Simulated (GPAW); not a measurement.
# Dielectric function and optical constants of CaF2 (Fluorite), part 2 of 2

Wanted: where CaF2 (Fluorite) starts to absorb, how strongly, and its refractive index.

GPAW 26.7.0; DFT, LDA, plane-wave PAW (GPAW data sets), scalar-relativistic, RPA, optical limit.

So far. Step 2 (Ground state): There is a gap, 6.93 eV on this mesh (points off the mesh can give less), so no carriers' term is needed.

## (4) Dielectric function, RPA (continued)

Some rows of df_x.csv (energy; Re and Im without local fields; Re and Im with them):

```text
0.000000, 2.344780, 0.000000, 2.240042, 0.000000
0.429336, 2.346355, 0.001103, 2.241523, 0.001038
0.878195, 2.351405, 0.002281, 2.246274, 0.002146
1.347938, 2.360537, 0.003569, 2.254867, 0.003358
1.840057, 2.374575, 0.005017, 2.268079, 0.004723
2.356191, 2.394654, 0.006698, 2.286985, 0.006308
2.898142, 2.422383, 0.008721, 2.313109, 0.008218
3.467895, 2.460127, 0.011261, 2.348691, 0.010621
4.067647, 2.511515, 0.014623, 2.397183, 0.013807
4.699832, 2.582493, 0.019382, 2.464243, 0.018326
5.367152, 2.683740, 0.026800, 2.560065, 0.025392
6.072622, 2.837682, 0.040471, 2.706157, 0.038485
6.819608, 3.111464, 0.081598, 2.967623, 0.078466
7.611886, 3.377129, 0.405302, 3.211267, 0.399721
8.453705, 3.785107, 0.685093, 3.568391, 0.665671
9.349861, 5.159692, 2.032779, 4.818399, 1.766395
10.305790, 2.200779, 4.432992, 2.333904, 4.332351
11.327680, 0.532928, 2.662104, 0.442463, 2.584896
12.422601, -0.235066, 1.632927, -0.256974, 1.642116
13.598673, 0.678598, 0.407974, 0.576980, 0.406510
```

Values under the direct gap are tails of Lorentzian lines. Im ε, E ∥ x or z against photon energy; read off at these points:

| photon energy (eV) | Im ε, E ∥ x or z |
| --- | --- |
| 0.00 | 0 |
| 0.50 | 0.00121 |
| 1.00 | 0.00245 |
| 1.50 | 0.00377 |
| 2.00 | 0.00519 |
| 2.50 | 0.00679 |
| 3.00 | 0.00861 |
| 3.50 | 0.0108 |
| 4.00 | 0.0134 |
| 4.50 | 0.0167 |
| 5.00 | 0.0211 |
| 5.50 | 0.0273 |
| 6.00 | 0.0367 |
| 6.50 | 0.0539 |
| 7.00 | 0.112 |
| 7.50 | 0.443 |
| 8.00 | 0.617 |
| 8.50 | 0.695 |
| 9.00 | 0.913 |
| 9.50 | 2.58 |
| 10.00 | 4.23 |
| 10.10 | 4.43 |
| 10.50 | 4.39 |
| 11.00 | 3.00 |
| 11.50 | 2.54 |
| 12.00 | 2.09 |
| 12.50 | 1.47 |
| 13.00 | 0.824 |
| 13.50 | 0.401 |

The Re ε, E ∥ x or z by photon energy:

| photon energy (eV) | Re ε, E ∥ x or z |
| --- | --- |
| 0.0 | 2.24 |
| 0.5 | 2.24 |
| 1.0 | 2.25 |
| 1.5 | 2.26 |
| 2.0 | 2.27 |
| 2.5 | 2.29 |
| 3.0 | 2.32 |
| 3.5 | 2.35 |
| 4.0 | 2.39 |
| 4.5 | 2.44 |
| 5.0 | 2.50 |
| 5.5 | 2.58 |
| 6.0 | 2.69 |
| 6.5 | 2.83 |
| 7.0 | 3.07 |
| 7.5 | 3.24 |
| 8.0 | 3.47 |
| 8.5 | 3.60 |
| 9.0 | 4.01 |
| 9.5 | 4.80 |
| 10.0 | 3.64 |
| 10.5 | 1.60 |
| 11.0 | 0.442 |
| 11.5 | 0.354 |
| 12.0 | 0.171 |
| 12.5 | -0.292 |
| 13.0 | 0.0556 |
| 13.5 | 0.498 |

The reflectivity at normal incidence, E ∥ x or z has structure finer than the step of the table below, so its rows give means over 0.5 eV, whole bins alone (the curve runs from 0 to 14.0 eV). Peaks (eV: height): 10.66: 24.8, 12.50: 23.4.

The reflectivity at normal incidence, E ∥ x or z by photon energy; means over each step:

photon energy (eV), reflectivity at normal incidence, E ∥ x or z (%) and a bar from the least value:
```
      0.5        4.0 
      1.0        4.0 
      1.5        4.0 
      2.0        4.1 
      2.5        4.2 
      3.0        4.3 #
      3.5        4.4 #
      4.0        4.6 #
      4.5        4.8 #
      5.0        5.1 ##
      5.5        5.4 ##
      6.0        5.9 ###
      6.5        6.5 ####
      7.0        7.5 #####
      7.5        8.4 #######
      8.0        9.2 ########
      8.5       10.1 ##########
      9.0       12.3 #############
      9.5       17.1 ####################
     10.0       20.6 ##########################
     10.5       23.2 ##############################
     11.0       21.3 ###########################
     11.5       19.2 ########################
     12.0       19.1 ########################
     12.5       22.4 #############################
     13.0       16.6 ####################
     13.5        5.4 ##
```

Table of refractive index n and extinction k by photon energy:

| photon energy (eV) | n | k |
| --- | --- | --- |
| 0.0 | 1.50 | 0 |
| 0.5 | 1.50 | 4.0e-4 |
| 1.0 | 1.50 | 8.2e-4 |
| 1.5 | 1.50 | 0.00125 |
| 2.0 | 1.51 | 0.00172 |
| 2.5 | 1.51 | 0.00224 |
| 3.0 | 1.52 | 0.00283 |
| 3.5 | 1.53 | 0.00351 |
| 4.0 | 1.55 | 0.00433 |
| 4.5 | 1.56 | 0.00535 |
| 5.0 | 1.58 | 0.00667 |
| 5.5 | 1.61 | 0.00848 |
| 6.0 | 1.64 | 0.0112 |
| 6.5 | 1.68 | 0.0160 |
| 7.0 | 1.75 | 0.0320 |
| 7.5 | 1.81 | 0.123 |
| 8.0 | 1.87 | 0.165 |
| 8.5 | 1.91 | 0.182 |
| 9.0 | 2.01 | 0.226 |
| 9.5 | 2.26 | 0.570 |
| 10.0 | 2.15 | 0.985 |
| 10.5 | 1.77 | 1.24 |
| 11.0 | 1.32 | 1.14 |
| 11.5 | 1.21 | 1.05 |
| 12.0 | 1.06 | 0.980 |
| 12.5 | 0.777 | 0.946 |
| 13.0 | 0.664 | 0.621 |
| 13.5 | 0.754 | 0.266 |

The loss function −Im 1/ε at q → 0, E ∥ x or z has structure finer than the step of the table below, so its rows give means over 0.5 eV, whole bins alone (the curve runs from 0 to 14.0 eV). Peaks (eV: height): 13.25: 1.77.

Values under the direct gap are tails of Lorentzian lines. Table of loss function −Im 1/ε at q → 0, E ∥ x or z by energy loss; means over each step:

| energy loss (eV) | loss function −Im 1/ε at q → 0, E ∥ x or z |
| --- | --- |
| 0.5 | 2.4e-4 |
| 1.0 | 4.9e-4 |
| 1.5 | 7.4e-4 |
| 2.0 | 0.00101 |
| 2.5 | 0.00129 |
| 3.0 | 0.00160 |
| 3.5 | 0.00195 |
| 4.0 | 0.00235 |
| 4.5 | 0.00281 |
| 5.0 | 0.00338 |
| 5.5 | 0.00410 |
| 6.0 | 0.00510 |
| 6.5 | 0.00681 |
| 7.0 | 0.0127 |
| 7.5 | 0.0340 |
| 8.0 | 0.0486 |
| 8.5 | 0.0529 |
| 9.0 | 0.0566 |
| 9.5 | 0.0870 |
| 10.0 | 0.140 |
| 10.5 | 0.206 |
| 11.0 | 0.322 |
| 11.5 | 0.395 |
| 12.0 | 0.480 |
| 12.5 | 0.690 |
| 13.0 | 1.30 |
| 13.5 | 1.10 |

Optical constants at common wavelengths, from n + ik = √ε:

| wavelength (nm) | n | k | R (%) | 1/α |
| --- | --- | --- | --- | --- |
| 1550 | 1.50 | 0.001 | 4.0 | 190 µm |
| 1064 | 1.50 | 0.001 | 4.0 | 88 µm |
| 800 | 1.50 | 0.001 | 4.0 | 49 µm |
| 633 | 1.51 | 0.002 | 4.1 | 30 µm |
| 450 | 1.52 | 0.003 | 4.2 | 14 µm |
| 308 | 1.55 | 0.004 | 4.6 | 5.6 µm |
| 248 | 1.58 | 0.007 | 5.1 | 3.0 µm |

Below the direct gap, k and the depth come from the tails of the Lorentzian lines, not from transitions.

## (5) Results

```yaml
electronic_dielectric_constant_eps_infinity_mean_over_x_y_and_z_by_symmetry_where_fewer_were_run_rpa: 2.24
main_peak_of_im_epsilon_first_axis: 10.1 eV
```

In words: At this level (LDA, RPA) CaF2 has ε∞ = 2.24 and n = 1.50 at 1550 nm, and Im ε peaks at 10.1 eV. On the mesh the gap is 6.90 eV and the least direct gap 7.15 eV, so on this mesh the band edges lie at different points. Local fields change the static value along x from 2.34 to 2.24 (-4 %). Excitons and phonon-assisted transitions are missing; LDA gaps are as a rule too small, which pulls the onset down and ε∞ up. The sum runs over mesh points, so small or evenly spaced maxima can still be ripples of the mesh. In this version of GPAW the matrix elements of the optical limit are incomplete, which can lower ε − 1 by up to a tenth where first-row anions or d states rule, and shift it by more in d metals.

Wall times of the underlying runs (GPAW, LDA, CaF2, 3 atoms, cutoff 500 eV), all on 1 thread of Arm Neoverse V1, shared host:

| run | k-mesh | local-field cutoff | wall time |
| --- | --- | --- | --- |
| SCF | 7×7×7 | – | 4.9 s |
| states at fixed density | 10×10×10 | – | 35 s |
| dielectric function | 10×10×10 | 50 eV | 6.4 s |

Each time is that of one step. Some steps read the files of earlier runs, which need not all be listed here.

[Machine, clock and banner lines and Python warnings are left out of the logs.]

[Logs are printed without paths, hosts, clocks, repeated set-up lines and the standing remarks that a program may print on its own settings, such as how far it seeks lower states.]

[Hosts, paths, dates, database ids (printed as entryN), source tags and the programs' standing remarks are cut or masked in the printed files.]
